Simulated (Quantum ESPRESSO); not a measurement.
# GaP under biaxial strain, [110] free, part 2 of 4

How do the gap, the valleys and the masses of GaP change in a film strained to its substrate, grown along [110]? The cell was relaxed beforehand at this level; its volume lies 3.2 % over that of the starting entry.

Quantum ESPRESSO 7.5; DFT PBE, spin-orbit coupling, plane waves, PseudoDojo fully relativistic norm-conserving pseudopotentials, table fr-pbe-0.4-standard.

So far, gap (eV): step 4 (band edges, strain +0 %) 1.53; step 6 (strain -0.005) 1.51.

### 8. Band edges, strain +0.5 %

bands.in reads:

```
&control
  verbosity = 'high'
   calculation = 'bands'
   prefix = 'x'
   outdir = './tmp'
   pseudo_dir = './pseudo'
/
&system
  nbnd = 34
   ibrav = 0
   nat = 2
   ntyp = 2
   ecutwfc = 80.0
   occupations = 'smearing'
   smearing = 'gaussian'
   degauss = 0.001
   noncolin = .true.
   lspinorb = .true.
/
&electrons
  diago_full_acc = .true.
  diago_thr_init = 1.0d-9
   conv_thr = 1.0d-10
   mixing_beta = 0.7
   electron_maxstep = 100
/
ATOMIC_SPECIES
 Ga     69.7230  Ga.upf
 P      30.9738  P.upf
CELL_PARAMETERS angstrom
    -0.009923372    2.757788699    2.767712072
     2.757788699   -0.009923372    2.767712072
     2.747865327    2.747865327    0.000000000
ATOMIC_POSITIONS crystal
 Ga     0.000449058   0.000449058  -0.000449058
 P      0.749550942   0.749550942   0.750449058
K_POINTS crystal
 212
   0.000000000  0.000000000  0.000000000 1
  -0.000012635  0.003511326  0.003498691 1
   0.003511326 -0.000012635  0.003498691 1
   0.003523960  0.003523960  0.000000000 1
   0.002473948  0.002473948  0.004947896 1
  -0.002491816  0.002491816  0.000000000 1
   0.002482882  0.004974698  0.002473948 1
  -0.002500751 -0.000008934  0.002473948 1
      [... 204 more points cut here ...]
```

Run with:

```bash
> OMP_NUM_THREADS=1 mpirun -n 4 pw.x -nk 4 -in bands.in > bands.out
```

Output:

```text
[banner, memory and clock lines left out]
Program PWSCF v.7.5

     Atomic positions and unit cell read from directory:
     ./tmp/x.save/

     Message from routine setup:
     using ibrav=0 with symmetry is DISCOURAGED, use correct ibrav instead

     G-vector sticks info

     bravais-lattice index     =            0
     lattice parameter (alat)  =       7.3834  a.u.
     unit-cell volume          =     284.0952 (a.u.)^3
     number of atoms/cell      =            2
     number of atomic types    =            2
     number of electrons       =        18.00
[...]
k = 0.0050-0.0000 0.0000 (  3473 PWs)   bands (ev):

[...]
19.3851  19.3855

          k =-0.0000 0.0050 0.0000 (  3473 PWs)   bands (ev):

[...]
19.3851  19.3855

          k =-0.0000 0.0000 0.0050 (  3471 PWs)   bands (ev):

[...]
19.3864  19.3864

     [... levels at further points cut ...]
          k = 0.0108-0.0108-0.0108 (  3471 PWs)   bands (ev):

[...]
7.1596   7.1598   8.6479   8.6483  10.8976  10.8984  11.0505  11.0512
    11.0967  11.0969  15.7755  15.7755  16.7443  16.7455  16.8076  16.8089
    19.3905  19.3923

     XML data file, pseudopotentials, collected wavefunctions
```

Elapsed: 3.3 min, on 4 MPI ranks of Arm Neoverse V1, shared host; peak memory 0.11 GiB.

Principal masses from central differences at 0.008 and 0.03 1/Å; none where several bands meet, where no mass tensor could be fitted or where the gap at the point is too small for a parabola; 0.04 and 0.08 1/Å away from Γ, extrapolated to zero step, since the plane-wave count jumps with k; none for the valence maximum, since another band lies close below it and the curvature changes within a few kT or between the two step lengths. Band extrema:

```
      band      point  k1   k2   k3  valleys in the zone  degeneracy  E - E_VBM (eV)  direct gap there (eV)  m1 (m_e)  m2 (m_e)  m3 (m_e)  DOS mass of one valley (m_e)  conductivity mass (m_e)  non-parabolicity (1/eV)
conduction          Γ   0    0    0                    1           2           1.448                  1.448     0.093    0.0962    0.0989                         0.096                    0.096                     0.87
conduction  (0,0.5,0)   0  0.5    0                    2           2           1.535                  2.587     0.131     0.135       1.8                         0.318                    0.193                        -
conduction  (0,0,0.5)   0    0  0.5                    2           2           1.468                  2.561     0.132     0.133      1.78                         0.315                    0.192                        -
   valence          Γ   0    0    0                    1           2               0                  1.448         -         -         -                             -                        -                        -
```

The gap is 1.448 eV, -83 meV against the first member of the series.

### 9. Cell, strain -1 %

The cell differs from the one that the last finished run ended in (a 3.907 → 3.871 Å, b 3.907 → 3.871 Å, c 3.886 → 3.917 Å, α 60.2 → 59.6°, β 60.2 → 59.6°, γ 60.1 → 59.7°).

relax.in reads:

```
&control
   calculation = 'relax'
   prefix = 'x'
   outdir = './tmp'
   pseudo_dir = './pseudo'
   tprnfor = .true.
   tstress = .true.
   forc_conv_thr = 1.5d-04
   etot_conv_thr = 1.0d-06
   nstep = 40
/
&system
   ibrav = 0
   nat = 2
   ntyp = 2
   ecutwfc = 80.0
   occupations = 'smearing'
   smearing = 'gaussian'
   degauss = 0.001
   noncolin = .true.
   lspinorb = .true.
/
&electrons
   conv_thr = 1.0d-10
   mixing_beta = 0.7
   electron_maxstep = 100
/
&ions
/
ATOMIC_SPECIES
 Ga     69.7230  Ga.upf
 P      30.9738  P.upf
CELL_PARAMETERS angstrom
     0.021581728    2.747984665    2.726402936
     2.747984665    0.021581728    2.726402936
     2.769566393    2.769566393    0.000000000
ATOMIC_POSITIONS crystal
 Ga     0.000000000   0.000000000   0.000000000
 P      0.750000000   0.750000000   0.750000000
K_POINTS automatic
 6 6 6 0 0 0
```

Run with:

```bash
> OMP_NUM_THREADS=1 mpirun -n 4 pw.x -nk 4 -in relax.in > relax.out
```

Output:

```text
[banner, memory and clock lines left out]
Program PWSCF v.7.5

     Message from routine setup:
     using ibrav=0 with symmetry is DISCOURAGED, use correct ibrav instead

     G-vector sticks info

     bravais-lattice index     =            0
     lattice parameter (alat)  =       7.3153  a.u.
     unit-cell volume          =     277.8552 (a.u.)^3
     number of atoms/cell      =            2
     number of atomic types    =            2
[...]
bfgs converged in   5 scf cycles and   4 bfgs steps
     (criteria: energy <  1.0E-06 Ry, force <  1.5E-04 Ry/Bohr)

     End of BFGS Geometry Optimization

     Final energy             =    -166.8325269030 Ry

     File ./tmp/x.bfgs deleted, as requested
Begin final coordinates

ATOMIC_POSITIONS (crystal)
Ga              -0.0010721543       -0.0010721543        0.0010721543
P                0.7510721543        0.7510721543        0.7489278457
End final coordinates

     XML data file, charge density, pseudopotentials, collected wavefunctions
[key lines of the parts left out:]
!    total energy              =    -166.83252690 Ry
the Fermi energy is     8.4348 ev
convergence has been achieved in   1 iterations
```

Run time: 2.4 min. Hardware: 4 MPI ranks; peak memory 0.15 GiB.

Step by step:

```
step  energy less that of the first step (eV)  largest force (eV/Å)
   1                                   0.0000                0.1139
   2                                  -0.0004                0.0680
   3                                  -0.0006                0.0180
   4                                  -0.0007                0.0000
   5                                  -0.0007                0.0000
```

Final coordinates:

```xyz
2
Lattice="0.0216 2.7480 2.7264 2.7480 0.0216 2.7264 2.7696 2.7696 0.0000" Properties=species:S:1:pos:R:3 pbc="T T T"
Ga    0.0000    0.0000   -0.0058
P     4.1543    4.1543    4.0955
```

With a free strain of +0.57 %, built into this cell, the stress on the free axis is gone.

### 10. Band edges, strain -1 %

bands.in reads:

```
&control
  verbosity = 'high'
   calculation = 'bands'
   prefix = 'x'
   outdir = './tmp'
   pseudo_dir = './pseudo'
/
&system
  nbnd = 34
   ibrav = 0
   nat = 2
   ntyp = 2
   ecutwfc = 80.0
   occupations = 'smearing'
   smearing = 'gaussian'
   degauss = 0.001
   noncolin = .true.
   lspinorb = .true.
/
&electrons
  diago_full_acc = .true.
  diago_thr_init = 1.0d-9
   conv_thr = 1.0d-10
   mixing_beta = 0.7
   electron_maxstep = 100
/
ATOMIC_SPECIES
 Ga     69.7230  Ga.upf
 P      30.9738  P.upf
CELL_PARAMETERS angstrom
     0.021581728    2.747984665    2.726402936
     2.747984665    0.021581728    2.726402936
     2.769566393    2.769566393    0.000000000
ATOMIC_POSITIONS crystal
 Ga    -0.001072154  -0.001072154   0.001072154
 P      0.751072154   0.751072154   0.748927846
K_POINTS crystal
 265
   0.000000000  0.000000000  0.000000000 1
   0.000027479  0.003498843  0.003526321 1
   0.003498843  0.000027479  0.003526321 1
   0.003471364  0.003471364  0.000000000 1
   0.002493486  0.002493486  0.004986972 1
  -0.002454625  0.002454625  0.000000000 1
   0.002474055  0.004928680  0.002493486 1
  -0.002435195  0.000019430  0.002493486 1
      [... 257 more points cut here ...]
```

Run with:

```bash
> OMP_NUM_THREADS=1 mpirun -n 4 pw.x -nk 4 -in bands.in > bands.out
```

Output:

```text
[banner, memory and clock lines left out]
Program PWSCF v.7.5

     Atomic positions and unit cell read from directory:
     ./tmp/x.save/

     Message from routine setup:
     using ibrav=0 with symmetry is DISCOURAGED, use correct ibrav instead

     G-vector sticks info

     bravais-lattice index     =            0
     lattice parameter (alat)  =       7.3153  a.u.
     unit-cell volume          =     277.8552 (a.u.)^3
     number of atoms/cell      =            2
     number of atomic types    =            2
     number of electrons       =        18.00
[...]
k = 0.0049-0.0000 0.0000 (  3367 PWs)   bands (ev):

[...]
19.7124  19.7129

          k =-0.0000 0.0049 0.0000 (  3367 PWs)   bands (ev):

[...]
19.7124  19.7129

          k = 0.0000-0.0000 0.0049 (  3367 PWs)   bands (ev):

[...]
19.7120  19.7120

     [... levels at further points cut ...]
          k = 0.0285-0.0285-0.7384 (  3343 PWs)   bands (ev):

[...]
4.7654   4.7719   8.9920   8.9934   9.3955   9.4000  17.5349  17.5393
    17.6898  17.7018  18.4794  18.5152  19.5360  19.5361  20.2825  20.2941
    20.4598  20.4618

     XML data file, pseudopotentials, collected wavefunctions
```

The job ended after 4.4 min (4 MPI ranks; peak memory 0.11 GiB).

Principal masses from central differences at 0.008 and 0.03 1/Å; none where several bands meet, where no mass tensor could be fitted or where the gap at the point is too small for a parabola; 0.04 and 0.08 1/Å away from Γ, extrapolated to zero step, since the plane-wave count jumps with k; further search points (duplicates, points on the flank of a listed extremum, points without a mass tensor) are left out; none for the valence maximum, since another band lies close below it and the curvature changes within a few kT or between the two step lengths. Band extrema:

```
      band      point  k1   k2   k3  valleys in the zone  degeneracy  E - E_VBM (eV)  direct gap there (eV)  m1 (m_e)  m2 (m_e)  m3 (m_e)  DOS mass of one valley (m_e)  conductivity mass (m_e)  non-parabolicity (1/eV)
conduction          Γ   0    0    0                    1           2           1.605                  1.605    0.0979     0.105     0.114                         0.106                    0.105                     0.83
conduction  (0,0.5,0)   0  0.5    0                    2           2           1.472                  2.604      0.13     0.138      1.77                         0.316                    0.193                        -
conduction  (0,0,0.5)   0    0  0.5                    2           2           1.631                  2.715     0.135     0.136      1.82                         0.322                    0.196                        -
   valence          Γ   0    0    0                    1           2               0                  1.605         -         -         -                             -                        -                        -
```

The gap is 1.472 eV, -58 meV against the first member of the series.

### 11. Cell, strain +1 %

The cell differs from the one that the last finished run ended in (a 3.871 → 3.920 Å, b 3.871 → 3.920 Å, c 3.917 → 3.877 Å, α 59.6 → 60.4°, β 59.6 → 60.4°, γ 59.7 → 60.2°).

Edit relax.in of step 9 so:

```diff
@@ -33,5 +33,5 @@
 CELL_PARAMETERS angstrom
-     0.021581728    2.747984665    2.726402936
-     2.747984665    0.021581728    2.726402936
-     2.769566393    2.769566393    0.000000000
+    -0.020057880    2.761423903    2.781481784
+     2.761423903   -0.020057880    2.781481784
+     2.741366023    2.741366023    0.000000000
 ATOMIC_POSITIONS crystal
```

Run with:

```bash
> OMP_NUM_THREADS=1 mpirun -n 4 pw.x -nk 4 -in relax.in > relax.out
```

Output:

```text
[banner, memory and clock lines left out]
Program PWSCF v.7.5

     Message from routine setup:
     using ibrav=0 with symmetry is DISCOURAGED, use correct ibrav instead

     G-vector sticks info

     bravais-lattice index     =            0
     lattice parameter (alat)  =       7.4068  a.u.
     unit-cell volume          =     286.2504 (a.u.)^3
     number of atoms/cell      =            2
     number of atomic types    =            2
[...]
bfgs converged in   5 scf cycles and   4 bfgs steps
     (criteria: energy <  1.0E-06 Ry, force <  1.5E-04 Ry/Bohr)

     End of BFGS Geometry Optimization

     Final energy             =    -166.8325758443 Ry

     File ./tmp/x.bfgs deleted, as requested
Begin final coordinates

ATOMIC_POSITIONS (crystal)
Ga               0.0008773468        0.0008773468       -0.0008773468
P                0.7491226532        0.7491226532        0.7508773468
End final coordinates

     XML data file, charge density, pseudopotentials, collected wavefunctions
[key lines of the parts left out:]
!    total energy              =    -166.83257584 Ry
the Fermi energy is     7.9361 ev
convergence has been achieved in   1 iterations
```

Run time: 2.5 min. Hardware: 4 MPI ranks; peak memory 0.16 GiB.

With a free strain of -0.46 %, built into this cell, the stress on the free axis is gone.

### 12. Band edges, strain +1 %

bands.in reads:

```
&control
  verbosity = 'high'
   calculation = 'bands'
   prefix = 'x'
   outdir = './tmp'
   pseudo_dir = './pseudo'
/
&system
  nbnd = 34
   ibrav = 0
   nat = 2
   ntyp = 2
   ecutwfc = 80.0
   occupations = 'smearing'
   smearing = 'gaussian'
   degauss = 0.001
   noncolin = .true.
   lspinorb = .true.
/
&electrons
  diago_full_acc = .true.
  diago_thr_init = 1.0d-9
   conv_thr = 1.0d-10
   mixing_beta = 0.7
   electron_maxstep = 100
/
ATOMIC_SPECIES
 Ga     69.7230  Ga.upf
 P      30.9738  P.upf
CELL_PARAMETERS angstrom
    -0.020057880    2.761423903    2.781481784
     2.761423903   -0.020057880    2.781481784
     2.741366023    2.741366023    0.000000000
ATOMIC_POSITIONS crystal
 Ga     0.000877347   0.000877347  -0.000877347
 P      0.749122653   0.749122653   0.750877347
K_POINTS crystal
 212
   0.000000000  0.000000000  0.000000000 1
  -0.000025538  0.003515954  0.003490416 1
   0.003515954 -0.000025538  0.003490416 1
   0.003541493  0.003541493  0.000000000 1
   0.002468097  0.002468097  0.004936193 1
  -0.002504213  0.002504213  0.000000000 1
   0.002486155  0.004990368  0.002468097 1
  -0.002522272 -0.000018058  0.002468097 1
      [... 204 more points cut here ...]
```

Run with:

```bash
> OMP_NUM_THREADS=1 mpirun -n 4 pw.x -nk 4 -in bands.in > bands.out
```

Output:

```text
[banner, memory and clock lines left out]
Program PWSCF v.7.5

     Atomic positions and unit cell read from directory:
     ./tmp/x.save/

     Message from routine setup:
     using ibrav=0 with symmetry is DISCOURAGED, use correct ibrav instead

     G-vector sticks info

     bravais-lattice index     =            0
     lattice parameter (alat)  =       7.4068  a.u.
     unit-cell volume          =     286.2504 (a.u.)^3
     number of atoms/cell      =            2
     number of atomic types    =            2
     number of electrons       =        18.00
[...]
k = 0.0050 0.0000-0.0000 (  3469 PWs)   bands (ev):

[...]
19.2072  19.2076

          k = 0.0000 0.0050 0.0000 (  3469 PWs)   bands (ev):

[...]
19.2072  19.2076

          k =-0.0000 0.0000 0.0050 (  3471 PWs)   bands (ev):

[...]
19.2086  19.2086

     [... levels at further points cut ...]
          k = 0.0108-0.0108-0.0108 (  3473 PWs)   bands (ev):

[...]
7.0920   7.0921   8.4886   8.4893  10.7842  10.7859  10.9504  10.9517
    11.0346  11.0348  15.6498  15.6498  16.6072  16.6083  16.7359  16.7371
    19.2158  19.2173

     XML data file, pseudopotentials, collected wavefunctions
```

Elapsed: 3.3 min, on 4 MPI ranks; peak memory 0.11 GiB.

Principal masses from central differences at 0.008 and 0.03 1/Å; none where several bands meet, where no mass tensor could be fitted or where the gap at the point is too small for a parabola; 0.04 and 0.08 1/Å away from Γ, extrapolated to zero step, since the plane-wave count jumps with k. Band extrema:

```
      band      point  k1   k2   k3  valleys in the zone  degeneracy  E - E_VBM (eV)  direct gap there (eV)  m1 (m_e)  m2 (m_e)  m3 (m_e)  DOS mass of one valley (m_e)  conductivity mass (m_e)  non-parabolicity (1/eV)
conduction          Γ   0    0    0                    1           2           1.355                  1.355    0.0873     0.093    0.0979                        0.0926                   0.0925                     0.89
conduction  (0,0.5,0)   0  0.5    0                    2           2           1.518                  2.551     0.129     0.138      1.81                         0.318                    0.193                        -
conduction  (0,0,0.5)   0    0  0.5                    2           2           1.385                  2.509     0.131     0.132      1.77                         0.313                     0.19                        -
   valence          Γ   0    0    0                    1           2               0                  1.355    0.0817     0.356      1.26                         0.332                    0.189                      8.5
```

The gap is 1.355 eV, -176 meV against the first member of the series.

### 13. Cell, strain -2 %

The cell differs from the one that the last finished run ended in (a 3.920 → 3.848 Å, b 3.920 → 3.848 Å, c 3.877 → 3.940 Å, α 60.4 → 59.2°, β 60.4 → 59.2°, γ 60.2 → 59.5°).

Edit relax.in of step 11 so:

```diff
@@ -33,5 +33,5 @@
 CELL_PARAMETERS angstrom
-    -0.020057880    2.761423903    2.781481784
-     2.761423903   -0.020057880    2.781481784
-     2.741366023    2.741366023    0.000000000
+     0.043411358    2.742274870    2.698863513
+     2.742274870    0.043411358    2.698863513
+     2.785686228    2.785686228    0.000000000
 ATOMIC_POSITIONS crystal
```

Run with:

```bash
> OMP_NUM_THREADS=1 mpirun -n 4 pw.x -nk 4 -in relax.in > relax.out
```

Output:

```text
[banner, memory and clock lines left out]
Program PWSCF v.7.5

     Message from routine setup:
     using ibrav=0 with symmetry is DISCOURAGED, use correct ibrav instead

     G-vector sticks info

     bravais-lattice index     =            0
     lattice parameter (alat)  =       7.2714  a.u.
     unit-cell volume          =     273.8550 (a.u.)^3
     number of atoms/cell      =            2
     number of atomic types    =            2
[...]
bfgs converged in   5 scf cycles and   4 bfgs steps
     (criteria: energy <  1.0E-06 Ry, force <  1.5E-04 Ry/Bohr)

     End of BFGS Geometry Optimization

     Final energy             =    -166.8314863866 Ry

     File ./tmp/x.bfgs deleted, as requested
Begin final coordinates

ATOMIC_POSITIONS (crystal)
Ga              -0.0022830957       -0.0022830957        0.0022830957
P                0.7522830957        0.7522830957        0.7477169043
End final coordinates

     XML data file, charge density, pseudopotentials, collected wavefunctions
[key lines of the parts left out:]
!    total energy              =    -166.83148639 Ry
the Fermi energy is     8.7005 ev
convergence has been achieved in   1 iterations
```

The job ended after 2.5 min (4 MPI ranks; peak memory 0.15 GiB).

With a free strain of +1.15 %, built into this cell, the stress on the free axis is gone.

[end of part 2 of 4]

[Launcher and loader lines and one remark on files are left out of these logs.]

[Logs are printed without paths, hosts, clocks, repeated set-up lines and the standing remarks that a program may print on its own settings, such as how far it seeks lower states.]

[Hosts, paths, dates, database ids (printed as entryN), source tags and the programs' standing remarks are cut or masked in the printed files.]
